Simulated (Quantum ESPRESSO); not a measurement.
# How biaxial strain moves the moments of LaCrAsO

Aim: follow moments and order energies of LaCrAsO with biaxial strain.

Calculated with Quantum ESPRESSO 7.5; PBE; plane waves with GBRV 1.5 PBE potentials, no spin-orbit coupling.

## 1. The starting structure

Symmetry: P4/nmm, No. 129, tetragonal system. The conventional cell has a = 4.041 Å, b = 4.041 Å, c = 8.986 Å, α = 90.00°, β = 90.00°, γ = 90.00°. Nearest to La lie 4 O at 2.36 Å. Nearest to Cr lie 4 As at 2.49 Å. Nearest to As lie 4 Cr at 2.49 Å. Nearest to O lie 4 La at 2.36 Å. Farther neighbours and most contacts between anions are not listed.

The cell comes from the Crystallography Open Database.

## 2. Biaxial 0.96, ferro ++

Lengths in the Cartesian xy plane scale by the factor; z is kept. Atoms keep their fractional places. Seeded atoms are those given a starting moment.

pw.in

```
&CONTROL
  calculation = 'scf'
  prefix = 'pwscf'
  outdir = './tmp'
  pseudo_dir = './pseudo'
  disk_io = 'nowf'
  tprnfor = .true.
  tstress = .true.
/
&SYSTEM
  ibrav = 0
  celldm(1) = 8
  nat = 8
  ntyp = 4
  ecutwfc = 40
  ecutrho = 280
  nbnd = 51
  occupations = 'smearing'
  smearing = 'fd'
  degauss = 0.00367493
  nspin = 2
  starting_magnetization(1) = 0
  starting_magnetization(2) = 0.1786
  starting_magnetization(3) = 0
  starting_magnetization(4) = 0
/
&ELECTRONS
  conv_thr = 1.6d-08
  electron_maxstep = 150
  mixing_beta = 0.3
/
ATOMIC_SPECIES
La    138.9055 la_pbe_v1.uspp.F.UPF
Cr     51.9961 cr_pbe_v1.5.uspp.F.UPF
As     74.9216 as_pbe_v1.uspp.F.UPF
O      15.9990 o_pbe_v1.2.uspp.F.UPF
CELL_PARAMETERS alat
   0.9164113457805    0.0000000000000    0.0000000000000
   0.0000000000000    0.9164113457805    0.0000000000000
   0.0000000000000    0.0000000000000    2.1227057342156
ATOMIC_POSITIONS crystal
La      0.5000000000    0.0000000000    0.1365000000
La      0.0000000000    0.5000000000    0.8635000000
Cr      0.0000000000    0.0000000000    0.5000000000
Cr      0.5000000000    0.5000000000    0.5000000000
As      0.5000000000    0.0000000000    0.6625000000
As      0.0000000000    0.5000000000    0.3375000000
O       0.0000000000    0.0000000000    0.0000000000
O       0.5000000000    0.5000000000    0.0000000000
K_POINTS automatic
8 8 4 0 0 0
```

On the command line:

```console
$ OMP_NUM_THREADS=1 mpirun -n 4 pw.x -nk 4 -in pw.in > pw.out
```

Log:

```text
Program PWSCF v.7.5 starts

     Message from routine setup:
     using ibrav=0 with symmetry is DISCOURAGED, use correct ibrav instead

     K-points division:     npool     =       4
     Subspace diagonalization in iterative solution of the eigenvalue problem:

     bravais-lattice index     =            0
     lattice parameter (alat)  =       8.0000  a.u.
     unit-cell volume          =     912.7265 (a.u.)^3
     number of atoms/cell      =            8
     number of atomic types    =            4
     number of electrons       =        72.00
     number of Kohn-Sham states=           51
     kinetic-energy cutoff     =      40.0000  Ry
     charge density cutoff     =     280.0000  Ry
     scf convergence threshold =      1.6E-08
     mixing beta               =       0.3000
     number of iterations used =            8  plain     mixing
     Exchange-correlation= SLA  PW   PBE  PBE
                           (   1   4   3   4   0   0   0)

     celldm(1)=   8.000000  celldm(2)=   0.000000  celldm(3)=   0.000000
     celldm(4)=   0.000000  celldm(5)=   0.000000  celldm(6)=   0.000000

     crystal axes: (cart. coord. in units of alat)
               a(1) = (   0.916411   0.000000   0.000000 )
               a(2) = (   0.000000   0.916411   0.000000 )
               a(3) = (   0.000000   0.000000   2.122706 )

     reciprocal axes: (cart. coord. in units 2 pi/alat)
               b(1) = (  1.091213  0.000000  0.000000 )
               b(2) = (  0.000000  1.091213  0.000000 )
               b(3) = (  0.000000  0.000000  0.471097 )

     PseudoPot. # 1 for La read from file:
     la_pbe_v1.uspp.F.UPF
     Pseudo is Ultrasoft + core correction, Zval = 11.0

     PseudoPot. # 2 for Cr read from file:
     cr_pbe_v1.5.uspp.F.UPF
     Pseudo is Ultrasoft + core correction, Zval = 14.0

     PseudoPot. # 3 for As read from file:
     as_pbe_v1.uspp.F.UPF
     Pseudo is Ultrasoft + core correction, Zval =  5.0

     PseudoPot. # 4 for O  read from file:
     o_pbe_v1.2.uspp.F.UPF
     Pseudo is Ultrasoft + core correction, Zval =  6.0

     atomic species   valence    mass     pseudopotential
     La               11.00   138.90550     La( 1.00)
     Cr               14.00    51.99610     Cr( 1.00)
     As                5.00    74.92160     As( 1.00)
     O                 6.00    15.99900     O ( 1.00)

     Starting magnetic structure
     atomic species   magnetization
     La              0.000
     Cr              0.179
     As              0.000
     O               0.000

     16 Sym. Ops., with inversion, found ( 8 have fractional translation)

   Cartesian axes

     site n.     atom                  positions (alat units)
         1        La     tau(   1) = (   0.4582057   0.0000000   0.2897493  )
         2        La     tau(   2) = (   0.0000000   0.4582057   1.8329564  )
         3        Cr     tau(   3) = (   0.0000000   0.0000000   1.0613529  )
         4        Cr     tau(   4) = (   0.4582057   0.4582057   1.0613529  )
         5        As     tau(   5) = (   0.4582057   0.0000000   1.4062925  )
         6        As     tau(   6) = (   0.0000000   0.4582057   0.7164132  )
         7        O      tau(   7) = (   0.0000000   0.0000000   0.0000000  )
         8        O      tau(   8) = (   0.4582057   0.4582057   0.0000000  )

     number of k points=    45  Fermi-Dirac smearing, width (Ry)=  0.0037
                       cart. coord. in units 2pi/alat
        k(    1) = (   0.0000000   0.0000000   0.0000000), wk =   0.0039062
        k(    2) = (   0.0000000   0.0000000   0.1177742), wk =   0.0078125
        k(    3) = (   0.0000000   0.0000000  -0.2355484), wk =   0.0039062
        k(    4) = (   0.0000000   0.1364016   0.0000000), wk =   0.0156250
        k(    5) = (   0.0000000   0.1364016   0.1177742), wk =   0.0312500
        [... 40 further k-points ...]

     Dense  grid:    72339 G-vectors     FFT dimensions: (  40,  40,  96)

     Smooth grid:    31197 G-vectors     FFT dimensions: (  30,  30,  72)

     Check: negative core charge=   -0.000002
     Generating pointlists ...
     new r_m :   0.2236 (alat units)  1.7890 (a.u.) for type    1
     new r_m :   0.2366 (alat units)  1.8926 (a.u.) for type    2
     new r_m :   0.2366 (alat units)  1.8926 (a.u.) for type    3
     new r_m :   0.2236 (alat units)  1.7890 (a.u.) for type    4

     Initial potential from superposition of free atoms

     starting charge      69.9353, renormalised to      72.0000

     negative rho (up, down):  7.318E-02 7.249E-02
     Starting wfcs are   76 randomized atomic wfcs

     Self-consistent Calculation

     iteration #  1     ecut=    40.00 Ry     beta= 0.30
     Davidson diagonalization with overlap
     ethr =  1.00E-02,  avg # of iterations =  5.5

     negative rho (up, down):  6.983E-02 6.976E-02

     total energy              =    -663.23307204 Ry
     estimated scf accuracy    <      83.30926588 Ry

     total magnetization       =     1.71 Bohr mag/cell
     absolute magnetization    =     2.16 Bohr mag/cell

     iteration #  2     ecut=    40.00 Ry     beta= 0.30
     Davidson diagonalization with overlap
     ethr =  1.00E-02,  avg # of iterations =  8.1

     negative rho (up, down):  1.016E-03 1.033E-03

     total energy              =    -655.42028491 Ry
     estimated scf accuracy    <     789.04302881 Ry

     total magnetization       =     1.93 Bohr mag/cell
     absolute magnetization    =     2.09 Bohr mag/cell

     [... further iterations left out ...]

     iteration # 27     ecut=    40.00 Ry     beta= 0.30
     Davidson diagonalization with overlap
     ethr =  1.11E-10,  avg # of iterations =  4.3

     negative rho (up, down):  4.645E-02 4.884E-02

     total energy              =    -701.96807281 Ry
     estimated scf accuracy    <       0.00000004 Ry

     total magnetization       =     3.16 Bohr mag/cell
     absolute magnetization    =     3.70 Bohr mag/cell

     iteration # 28     ecut=    40.00 Ry     beta= 0.30
     Davidson diagonalization with overlap
     ethr =  5.71E-11,  avg # of iterations =  3.1

     negative rho (up, down):  4.646E-02 4.884E-02

     Magnetic moment per site  (integrated on atomic sphere of radius R)
     atom   1 (R=0.224)  charge=  5.9219  magn= -0.0081
     atom   2 (R=0.224)  charge=  5.9219  magn= -0.0081
     atom   3 (R=0.237)  charge= 12.0512  magn=  1.5138
     atom   4 (R=0.237)  charge= 12.0512  magn=  1.5138
     atom   5 (R=0.237)  charge=  2.7542  magn= -0.0528
     atom   6 (R=0.237)  charge=  2.7542  magn= -0.0528
     atom   7 (R=0.224)  charge=  6.2267  magn= -0.0006
     atom   8 (R=0.224)  charge=  6.2267  magn= -0.0006

     End of self-consistent calculation

     [... lines left out ...]
     the Fermi energy is    12.7785 ev

!    total energy              =    -701.96807289 Ry
     estimated scf accuracy    <          4.0E-09 Ry
     smearing contrib. (-TS)   =      -0.00316275 Ry
     internal energy E=F+TS    =    -701.96491014 Ry

     The total energy is F=E-TS. E is the sum of the following terms:
     one-electron contribution =    -258.49797428 Ry
     hartree contribution      =     168.14068454 Ry
     xc contribution           =    -222.15315543 Ry
     ewald contribution        =    -389.45446497 Ry

     total magnetization       =     3.16 Bohr mag/cell
     absolute magnetization    =     3.70 Bohr mag/cell

     convergence has been achieved in  28 iterations

     negative rho (up, down):  4.646E-02 4.884E-02

     Forces acting on atoms (cartesian axes, Ry/au):

     atom    1 type  1   force =     0.00000000    0.00000000    0.05392553
     atom    2 type  1   force =     0.00000000    0.00000000   -0.05392553
     atom    3 type  2   force =     0.00000000    0.00000000    0.00000000
     atom    4 type  2   force =     0.00000000    0.00000000    0.00000000
     atom    5 type  3   force =     0.00000000    0.00000000   -0.00490464
     atom    6 type  3   force =     0.00000000    0.00000000    0.00490464
     atom    7 type  4   force =     0.00000000    0.00000000    0.00000000
     atom    8 type  4   force =     0.00000000    0.00000000   -0.00000000

     Total force =     0.076577     Total SCF correction =     0.000017

     Computing stress (Cartesian axis) and pressure

     negative rho (up, down):  4.646E-02 4.884E-02
          total   stress  (Ry/bohr**3)                   (kbar)     P=      111.70
   0.00085827   0.00000000   0.00000000          126.26        0.00        0.00
   0.00000000   0.00085827   0.00000000            0.00      126.26        0.00
   0.00000000   0.00000000   0.00056137            0.00        0.00       82.58

=------------------------------------------------------------------------------=
   JOB DONE.
=------------------------------------------------------------------------------=
```

Wall time 7 min (4 MPI ranks of Intel Xeon at 2.70GHz, shared host); peak memory 1.4 GiB; 28 min of CPU time.

Spin moment in the atom's sphere by atom:

| atom | spin moment in the atom's sphere (μB) |
| --- | --- |
| La1 | -0.01 |
| La2 | -0.01 |
| Cr3 | 1.51 |
| Cr4 | 1.51 |
| As5 | -0.05 |
| As6 | -0.05 |
| O7 | 0.00 |
| O8 | 0.00 |

Numbers from this step:

* smearing term TS: 0.04303 eV
* pressure: 11.17 GPa
* magnetization: 3.165 μB
* absolute magnetization: 3.699 μB
* final state: ferromagnetic

## 3. Biaxial 0.96, antiferro +-

Changes to pw.in since step 2:

```diff
@@ -13,6 +13,6 @@
   nat = 8
-  ntyp = 4
+  ntyp = 5
   ecutwfc = 40
   ecutrho = 280
-  nbnd = 51
+  nbnd = 48
   occupations = 'smearing'
@@ -23,4 +23,5 @@
   starting_magnetization(2) = 0.1786
-  starting_magnetization(3) = 0
+  starting_magnetization(3) = -0.1786
   starting_magnetization(4) = 0
+  starting_magnetization(5) = 0
 /
@@ -33,3 +34,4 @@
 La    138.9055 la_pbe_v1.uspp.F.UPF
-Cr     51.9961 cr_pbe_v1.5.uspp.F.UPF
+Cr1    51.9961 cr_pbe_v1.5.uspp.F.UPF
+Cr2    51.9961 cr_pbe_v1.5.uspp.F.UPF
 As     74.9216 as_pbe_v1.uspp.F.UPF
@@ -43,4 +45,4 @@
 La      0.0000000000    0.5000000000    0.8635000000
-Cr      0.0000000000    0.0000000000    0.5000000000
-Cr      0.5000000000    0.5000000000    0.5000000000
+Cr1     0.0000000000    0.0000000000    0.5000000000
+Cr2     0.5000000000    0.5000000000    0.5000000000
 As      0.5000000000    0.0000000000    0.6625000000
```

Log:

```text
     [... lines left out ...]
Program PWSCF v.7.5 starts
     [... lines left out ...]
     number of atoms/cell      =            8
     [... lines left out ...]
     number of electrons       =        72.00
     number of Kohn-Sham states=           48
     kinetic-energy cutoff     =      40.0000  Ry
     charge density cutoff     =     280.0000  Ry
     scf convergence threshold =      1.6E-08
     [... lines left out ...]
      8 Sym. Ops. (no inversion) found
     [... lines left out ...]
     number of k points=    45  Fermi-Dirac smearing, width (Ry)=  0.0037
     [... lines left out ...]
     iteration # 24     ecut=    40.00 Ry     beta= 0.30
     [... lines left out ...]
     Magnetic moment per site  (integrated on atomic sphere of radius R)
     atom   1 (R=0.224)  charge=  5.9216  magn=  0.0000
     atom   2 (R=0.224)  charge=  5.9216  magn=  0.0000
     atom   3 (R=0.237)  charge= 12.0472  magn=  2.0557
     atom   4 (R=0.237)  charge= 12.0472  magn= -2.0558
     atom   5 (R=0.237)  charge=  2.7623  magn=  0.0000
     atom   6 (R=0.237)  charge=  2.7623  magn=  0.0000
     atom   7 (R=0.224)  charge=  6.2267  magn= -0.0081
     atom   8 (R=0.224)  charge=  6.2267  magn=  0.0081
     [... lines left out ...]
     the Fermi energy is    12.6399 ev
!    total energy              =    -701.99027578 Ry
     estimated scf accuracy    <          9.8E-09 Ry
     smearing contrib. (-TS)   =      -0.00206733 Ry
     [... lines left out ...]
     total magnetization       =    -0.00 Bohr mag/cell
     absolute magnetization    =     4.99 Bohr mag/cell
     convergence has been achieved in  24 iterations
     [... lines left out ...]
     Total force =     0.085930     Total SCF correction =     0.000217
     [... lines left out ...]
          total   stress  (Ry/bohr**3)                   (kbar)     P=      124.37
     [... lines left out ...]
```

It took 6 min on 4 MPI ranks; peak memory 1.4 GiB; 24 min of CPU time.

Spin moment in the atom's sphere by atom:

```
atom  spin moment in the atom's sphere (μB)
 La1                                   0.00
 La2                                   0.00
 Cr3                                   2.06
 Cr4                                  -2.06
 As5                                   0.00
 As6                                   0.00
  O7                                  -0.01
  O8                                   0.01
```

Read from the output:

```
smearing term TS       : 0.02813 eV
pressure               : 12.44 GPa
magnetization          : 0 μB
absolute magnetization : 4.994 μB
final state            : antiferromagnetic
```

[end of part 1 of 2]

[Logs and program files are shortened in this print: banners, set-up blocks, solver, clock and traceback lines can be left out without a mark of their own.]

[Logs are printed without paths, hosts, clocks, repeated set-up lines and the standing remarks that a program may print on its own settings, such as how far it seeks lower states.]

[Hosts, paths, dates, database ids (printed as entryN), source tags and the programs' standing remarks are cut or masked in the printed files.]

[Where a cell is said to come from a database of computed structures, the database is the Materials Project.]
